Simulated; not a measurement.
## SrO (Fm-3m):N_O, thermodynamic levels from a 54-atom cell

Charge states of N_O in SrO (Fm-3m), set against the band edges. Model: a cell of 54 host atoms with 1 O taken out and 1 N put in.

Program: an electronic-structure code. Level of theory: place-levels on r2SCAN runs: charge-transition levels and formation energies with image-charge correction and potential alignment at the atomic sites; PAW set soft_1. Results are calculated unless marked as measured.

## (1) Starting point

The cell holds 54 atoms: 27 Sr, 26 O and 1 N. Its edges and angles: a = 10.947 Å, b = 10.947 Å, c = 10.947 Å, α = 60.0°, β = 60.0°, γ = 60.0°. It derives from SrO (space group Fm-3m). Nearest the centre at fractional (0.667, 0.667, 0.333): N52 at 0.00 Å, Sr27 at 2.58 Å, Sr33 at 2.58 Å, Sr31 at 2.58 Å, Sr43 at 2.58 Å, Sr45 at 2.58 Å, Sr49 at 2.58 Å, O46 at 3.65 Å.

Structure file:

```xyz
54
Lattice="0.0000 7.7404 7.7404 7.7404 0.0000 7.7404 7.7404 7.7404 0.0000" Properties=species:S:1:pos:R:3 pbc="T T T"
Sr    2.5801    2.5801    2.5801
O     0.0000    0.0000    0.0000
Sr    5.1603    5.1603    2.5801
O     2.5801    2.5801    0.0000
Sr    7.7404    7.7404    2.5801
O     5.1603    5.1603    0.0000
Sr    5.1603    2.5801    5.1603
O     2.5801    0.0000    2.5801
Sr    7.7404    5.1603    5.1603
O     5.1603    2.5801    2.5801
Sr   10.3205    7.7404    5.1603
O     7.7404    5.1603    2.5801
Sr    7.7404    2.5801    7.7404
O     5.1603    0.0000    5.1603
Sr   10.3205    5.1603    7.7404
O     7.7404    2.5801    5.1603
Sr   12.9007    7.7404    7.7404
O    10.3205    5.1603    5.1603
Sr    2.5801    5.1603    5.1603
O     0.0000    2.5801    2.5801
Sr    5.1603    7.7404    5.1603
O     2.5801    5.1603    2.5801
Sr    7.7404   10.3205    5.1603
O     5.1603    7.7404    2.5801
Sr    5.1603    5.1603    7.7404
O     2.5801    2.5801    5.1603
Sr    7.7404    7.7404    7.7404
O     5.1603    5.1603    5.1603
Sr   10.3205   10.3205    7.7404
O     7.7404    7.7404    5.1603
Sr    7.7404    5.1603   10.3205
O     5.1603    2.5801    7.7404
Sr   10.3205    7.7404   10.3205
O     7.7404    5.1603    7.7404
Sr   12.9007   10.3205   10.3205
O    10.3205    7.7404    7.7404
Sr    2.5801    7.7404    7.7404
O     0.0000    5.1603    5.1603
Sr    5.1603   10.3205    7.7404
O     2.5801    7.7404    5.1603
Sr    7.7404   12.9007    7.7404
O     5.1603   10.3205    5.1603
Sr    5.1603    7.7404   10.3205
O     2.5801    5.1603    7.7404
Sr    7.7404   10.3205   10.3205
O     5.1603    7.7404    7.7404
Sr   10.3205   12.9007   10.3205
O     7.7404   10.3205    7.7404
Sr    7.7404    7.7404   12.9007
O     5.1603    5.1603   10.3205
Sr   10.3205   10.3205   12.9007
N     7.7404    7.7404   10.3205
Sr   12.9007   12.9007   12.9007
O    10.3205   10.3205   10.3205
```

Known beforehand: the electronic dielectric constant, 3.86, and the static one, 21.43, computed on the host (DFPT, PBEsol, on the r2SCAN cell), and a cell off the functional's own equilibrium shifts the ionic part.

The cell's shortest repeat is 10.9 Å.

## (2) What was run first

A transition level is the Fermi level at which two charge states cost the same, so each charge needs its own total energy, at its own relaxed structure.

Each atom starts 0.05 Å or so off its site in a random direction: a symmetric start keeps its symmetry, and would miss off-centre moves and Jahn–Teller distortions. Forces are taken at one point at (¼, ¼, ¼). The cell holds 1 electron more than the neutral one, with a uniform background that keeps it neutral on the whole.

The sampling was tested on the host first: at the k-points planned (1x1x1 shifted 0.25 0.25 0.25) its energy lies 0.003 eV an atom from the dense-mesh value, under the bound of 0.02 eV set for this test; that bounds the host's error, not the defect's.

One of the inputs; charge, spin and start change from state to state.

Input file qm1.relax/input.yaml:

```yaml
crystal:
  lattice:
    - [0.0, 2.58013597, 2.58013597]
    - [2.58013597, 0.0, 2.58013597]
    - [2.58013597, 2.58013597, 0.0]
  atoms:
    - { symbol: Sr, position: [0.5, 0.5, 0.5] }
    - { symbol: O, position: [0.0, 0.0, 0.0] }
  supercell: [3, 3, 3]
  defects: [{ substitution: { at: 51, symbol: "N" } }]
total_charge: -1
basis:
  ecutwfc: 500
  xc_grid: 2
hamiltonian:
  xc: r2scan
  pseudopotentials: { kind: paw, paw: { folder: soft_1 } }
kpoints:
  mp_grid: { grid: [1, 1, 1], shift: [0.25, 0.25, 0.25] }
scf:
  occupations: { method: fixed }
  max_iter: 100
output:
  forces: true
  charged_corrections: { epsilon: 3.86, static_epsilon: 21.43 }
relax:
  f_tol: 0.02
  max_steps: 80
  random_displacement: { amplitude: 0.05, seed: 6985 }
checkpoint:
  write: "../qm1.relax.run"
  compress: false
  write_wavefunctions: true
  write_every: 100000
```

Run with:

```sh
> dft run input.yaml --threads 4 --pin off --max-ram 7536MiB --backend cpu --events-out ev --progress --plain --runs-dir out
```

Defect states can disperse in a cell of this size, so the energy is taken again at a 2×2×2 shifted mesh, on the relaxed structure.

The run of this state that the levels use, under r2SCAN:

Input file qm1.point/input.yaml:

```yaml
crystal:
  checkpoint: "../qm1.relax.run"
  host: checkpoint
total_charge: -1
basis:
  ecutwfc: 500
  xc_grid: 2
hamiltonian:
  xc: r2scan
  pseudopotentials: { kind: paw, paw: { folder: soft_1 } }
kpoints:
  mp_grid: { grid: [2, 2, 2], shift: [0.5, 0.5, 0.5] }
scf:
  occupations: { method: fermi_dirac, width: 0.01 }
  max_iter: 100
output:
  forces: true
  eigenvalues: true
  charged_corrections:
    epsilon: 3.86
    static_epsilon: 21.43
    defect_position: [0.666667, 0.666667, 0.333333]
  eigenstates: { localisation: true }
  populations: true
  band_densities: [{ bands: [v1, v1] }, { bands: [c1, c1] }]
  write_density: true
  write_potential: true
  volumetric_format: npy
  elf: true
checkpoint:
  read: "../qm1.relax.run"
  write: "../qm1.point.run"
  compress: false
  write_wavefunctions: false
  write_every: 100000
```

Relaxations under r2SCAN at one point at (¼, ¼, ¼); times on 4 threads of Intel Xeon Platinum 8259CL at 2.50GHz (Skylake/Cascade Lake), shared host:

| charge | moment (μB) | occupations | outcome | steps | largest displacement against the far atoms (Å) | time |
| --- | --- | --- | --- | --- | --- | --- |
| −1 | 0 | fixed | converged | 4 | 0.04 | 91 s |
| 0 | 1 | fixed | converged | 9 | 0.06 | 8.4 min |

Single points under r2SCAN at a 2×2×2 shifted mesh; times on 4 threads of Intel Xeon Platinum 8259CL at 2.50GHz (Skylake/Cascade Lake), shared host:

| charge | moment (μB) | occupations | outcome | time |
| --- | --- | --- | --- | --- |
| −1 | 0 | fermi-dirac | converged | 91 s |
| 0 | 1 | fermi-dirac | converged | 4.9 min |

Distances (Å) from N52 to the nearest atoms after relaxation with r2SCAN:

| charge | moment (μB) | 1. | 2. | 3. | 4. | 5. | 6. |
| --- | --- | --- | --- | --- | --- | --- | --- |
| −1 | 0 | Sr 2.55 | Sr 2.55 | Sr 2.55 | Sr 2.55 | Sr 2.55 | Sr 2.55 |
| 0 | 1 | Sr 2.58 | Sr 2.58 | Sr 2.64 | Sr 2.64 | Sr 2.64 | Sr 2.64 |

## (3) Levels against the band edges, r2SCAN

A charged cell interacts with its images and the background, and its potential has another zero than the host's. place-levels removes the first by a point-charge model, screened by the static dielectric constant since the ions have relaxed around the charge, and the second by comparing potentials at atoms far from the defect.

The host is a run of the defect-free crystal in the same cutoffs, grids and k-points, so that basis and sampling errors cancel in part in the differences. Its band edges come from a run of the primitive cell that searches the zone for them. Chemical potentials are energies per atom of O (O2 molecule) and N (N2 molecule), run with the same functional and cutoff.

Input file levels.point.yaml:

```yaml
host:
  run: host.point.run
  levels_from: { run: edges.point.run }
states: [qm1.point.run, q0_M1.point.run]
geometry_from:
  qm1.point.run: qm1.relax.run
  q0_M1.point.run: q0_M1.relax.run
chemical_potentials:
  O:
    energy: -565.989614
    dataset: <sha256 of the dataset>
  "N":
    energy: -384.814403
    dataset: "<sha256 of the dataset>"
epsilon: 3.86
static_epsilon: 21.43
vertical:
  - { from: qm1.point.run, to: qm1.point_neutral.run }
```

Run with:

```sh
> dft place-levels levels.point.yaml -- --threads 4 --pin off --max-ram 7536MiB
```

Numbers of over 12 decimals in the logs are rounded to 6 here.

Output:

```text
[... repeated set-up lines and file paths are left out, and long positions are rounded to six places ...]
(0/-1) 1.831 eV above the valence edge, 1.968 eV under the conduction edge
formation energy of charge 0: +5.582 eV with the Fermi level at the valence edge
formation energy of charge -1: +7.413 eV with the Fermi level at the valence edge
vertical -1 to 0: no energy, since no alignment is typed
  the change from vertical[0].from (qm1.point.run) to vertical[0].to (qm1.point_neutral.run): by its potential at epsilon 3.86 it stands at 0.666 0.667 0.334, with an rms radius of about 1.5 Å (0.7 0.7 1.1 Å across the planes of the cell's vectors); [...]
  edges by r2scan of host.levels_from (edges.point.run), its mesh sampled to repeats of 32.84 Å (the valence edge +0.086 eV and the conduction edge -0.223 eV from those of the host's own run), gap 3.799 eV; the host is sampled to repeats of 21.89 Å
  the defect's cells are sampled to repeats of 21.89 Å, like sampling
  charge 0: +0.000 eV for its dipole among its images, +0.000 omitted
  charge -1: -111234.8431 eV with its correction of +0.117 eV, at epsilon 21.43, aligned at sites: -0.0177 eV, mean over 21 atomic sites at or beyond 5.47 Å from the defect at [0.6667, 0.6667, 0.3333], with -0.000000 for the charge's moments and without [...]
  of states[1] (q0_M1.point.run): its alignment with the host at atomic sites is doubtful: the cell is too small to show whether the defect's potential has decayed: take a larger one; stability_check_not_made
  of states[0] (qm1.point.run): its alignment with the host at atomic sites is doubtful: the cell is too small to show whether the defect's potential has decayed: take a larger one
  of vertical[0].to (qm1.point_neutral.run): stability_check_not_made
```

Run time: 0.36 s. Hardware: 4 threads of Intel Xeon Platinum 8259CL at 2.50GHz (Skylake/Cascade Lake), shared host.

Levels between the charges placed, in eV above the valence top:

|  | gap (eV) | (0/−1) |
| --- | --- | --- |
| r2SCAN | 3.80 | 1.83 |

Corrections by state:

| charge | moment (μB) | image terms and alignment (eV) | band filling (eV) | ε used | over the lowest of its charge, as the program ranks them, band filling apart (eV) |
| --- | --- | --- | --- | --- | --- |
| 0 | 1.0 | 0.000 | - | - | 0.000 |
| −1 | 0.0 | 0.117 | - | 21.43 | 0.000 |

The charged structures listed were also run neutral, and place-levels reads from each pair, by the potential or the spins, how wide the charge is by which they differ; that can be the carrier of either run.

| charge | rms radius (Å) | spread where it is widest against the cell (Å) | wide from (Å) | reading |
| --- | --- | --- | --- | --- |
| −1 | 1.5 | 1.11 | 1.55 | narrow |

The neutral runs of these pairs need not share the spin of the lowest neutral state, and very wide values only mean spread over the cell.

From the program's caveats on the states, each cut to its opening words:

- charge 0 (1 μB), −1: its alignment with the host at atomic sites is doubtful: the cell is too small to show whether the defect's potential has decayed: take a larger one
- charge 0 (1 μB): flagged: stability check not made

Chemical potentials of the elements' reference phases, run alike. Formation energies (elemental references), with the Fermi level at the valence top and at the conduction bottom (gap 3.80 eV):

| charge | at valence top (eV) | at conduction bottom (eV) | correction included (eV) |
| --- | --- | --- | --- |
| 0 | 5.58 | 5.58 | 0.00 |
| −1 | 7.41 | 3.61 | 0.12 |

(Fermi level (eV), lowest formation energy (eV)): (0.00, 5.58), (0.35, 5.58), (0.69, 5.58), (1.04, 5.58), (1.38, 5.58), (1.73, 5.58), (2.07, 5.34), (2.42, 4.99), (2.76, 4.65), (3.11, 4.30), (3.45, 3.96), (3.80, 3.61)

## (4) The same at the relaxations' own k-points

The relaxations' own energies give the levels at their sampling, for comparison.

Input file levels.relax_mesh.yaml:

```yaml
host:
  run: host.relax.run
  levels_from: { run: edges.relax.run }
states: [qm1.relax.run, q0_M1.relax.run]
chemical_potentials:
  O:
    energy: -565.989614
    dataset: <sha256 of the dataset>
  "N":
    energy: -384.814403
    dataset: "<sha256 of the dataset>"
```

Run with:

```sh
> dft place-levels levels.relax_mesh.yaml -- --threads 4 --pin off --max-ram 7536MiB
```

Output:

```text
(0/-1) 1.857 eV above the valence edge, 1.941 eV under the conduction edge
formation energy of charge 0: +5.578 eV with the Fermi level at the valence edge
formation energy of charge -1: +7.435 eV with the Fermi level at the valence edge
  edges by r2scan of host.levels_from (edges.relax.run), its mesh sampled to repeats of 32.84 Å (the valence edge +0.075 eV and the conduction edge -0.477 eV from those of the host's own run), gap 3.799 eV; the host is sampled to repeats of 10.95 Å
[... the lines on each state left out ...]
```

It took 0.15 s on 4 threads.

Levels between neighbouring charges, in eV above the valence top:

|  | gap (eV) | (0/−1) |
| --- | --- | --- |
| one point at (¼, ¼, ¼) | 3.80 | 1.86 |
| a 2×2×2 shifted mesh | 3.80 | 1.83 |

Going from one point at (¼, ¼, ¼) to a 2×2×2 shifted mesh moves the levels that carry no band-filling term by up to 0.03 eV and formation energies against the elements by up to 0.02 eV.

## (5) Summary of results

* gap of the host: 3.80 eV (r2SCAN)
* level (0/minus 1): 1.83 eV above the valence top
* lowest of the charges placed, just above the valence top (0.02 eV): 0
* lowest of the charges placed, just below the conduction bottom (0.02 eV): −1
* lowest formation energy at mid-gap of the charges run, elemental references: 5.51 eV

What this shows: Of the charges placed (−1 and 0), the lowest changes at 1.83 eV (0/−1) above the valence top, in a gap of 3.80 eV. Charges above 0 and below −1 were not placed, so these runs say nothing of levels that involve them. States placed: 0 at 1 μB; −1 at 0 μB. Other spin states or structures, where not listed, weren't placed. N is taken at its element; compounds, which aren't counted here, bound the chemical potentials and would shift these formation energies. Going from one point at (¼, ¼, ¼) to a 2×2×2 shifted mesh moves the levels that carry no band-filling term by up to 0.03 eV and formation energies against the elements by up to 0.02 eV. The program doubts the alignment of potentials for at least one state, a sign that the cell is small. Keep in mind: r2SCAN makes the gap too small and tends to spread out bound carriers; where a gas molecule sets a chemical potential or the host's formation energy, its binding is uncorrected.

[Logs are printed without paths, hosts, clocks, repeated set-up lines and the standing remarks that a program may print on its own settings, such as how far it seeks lower states.]

[Hosts, paths, dates, database ids (printed as entryN), source tags and the programs' standing remarks are cut or masked in the printed files.]

[Where a table of states has a column of steps, it counts the stored structures, which are thinned; the runs took as many ionic steps or more.]

[A defect's name tells the site on which it was built; relaxed atoms can leave that site.]

[For some hosts the program warned that the k-mesh of the response run may be too coarse for force constants and the static dielectric constant; such warnings are not shown here.]
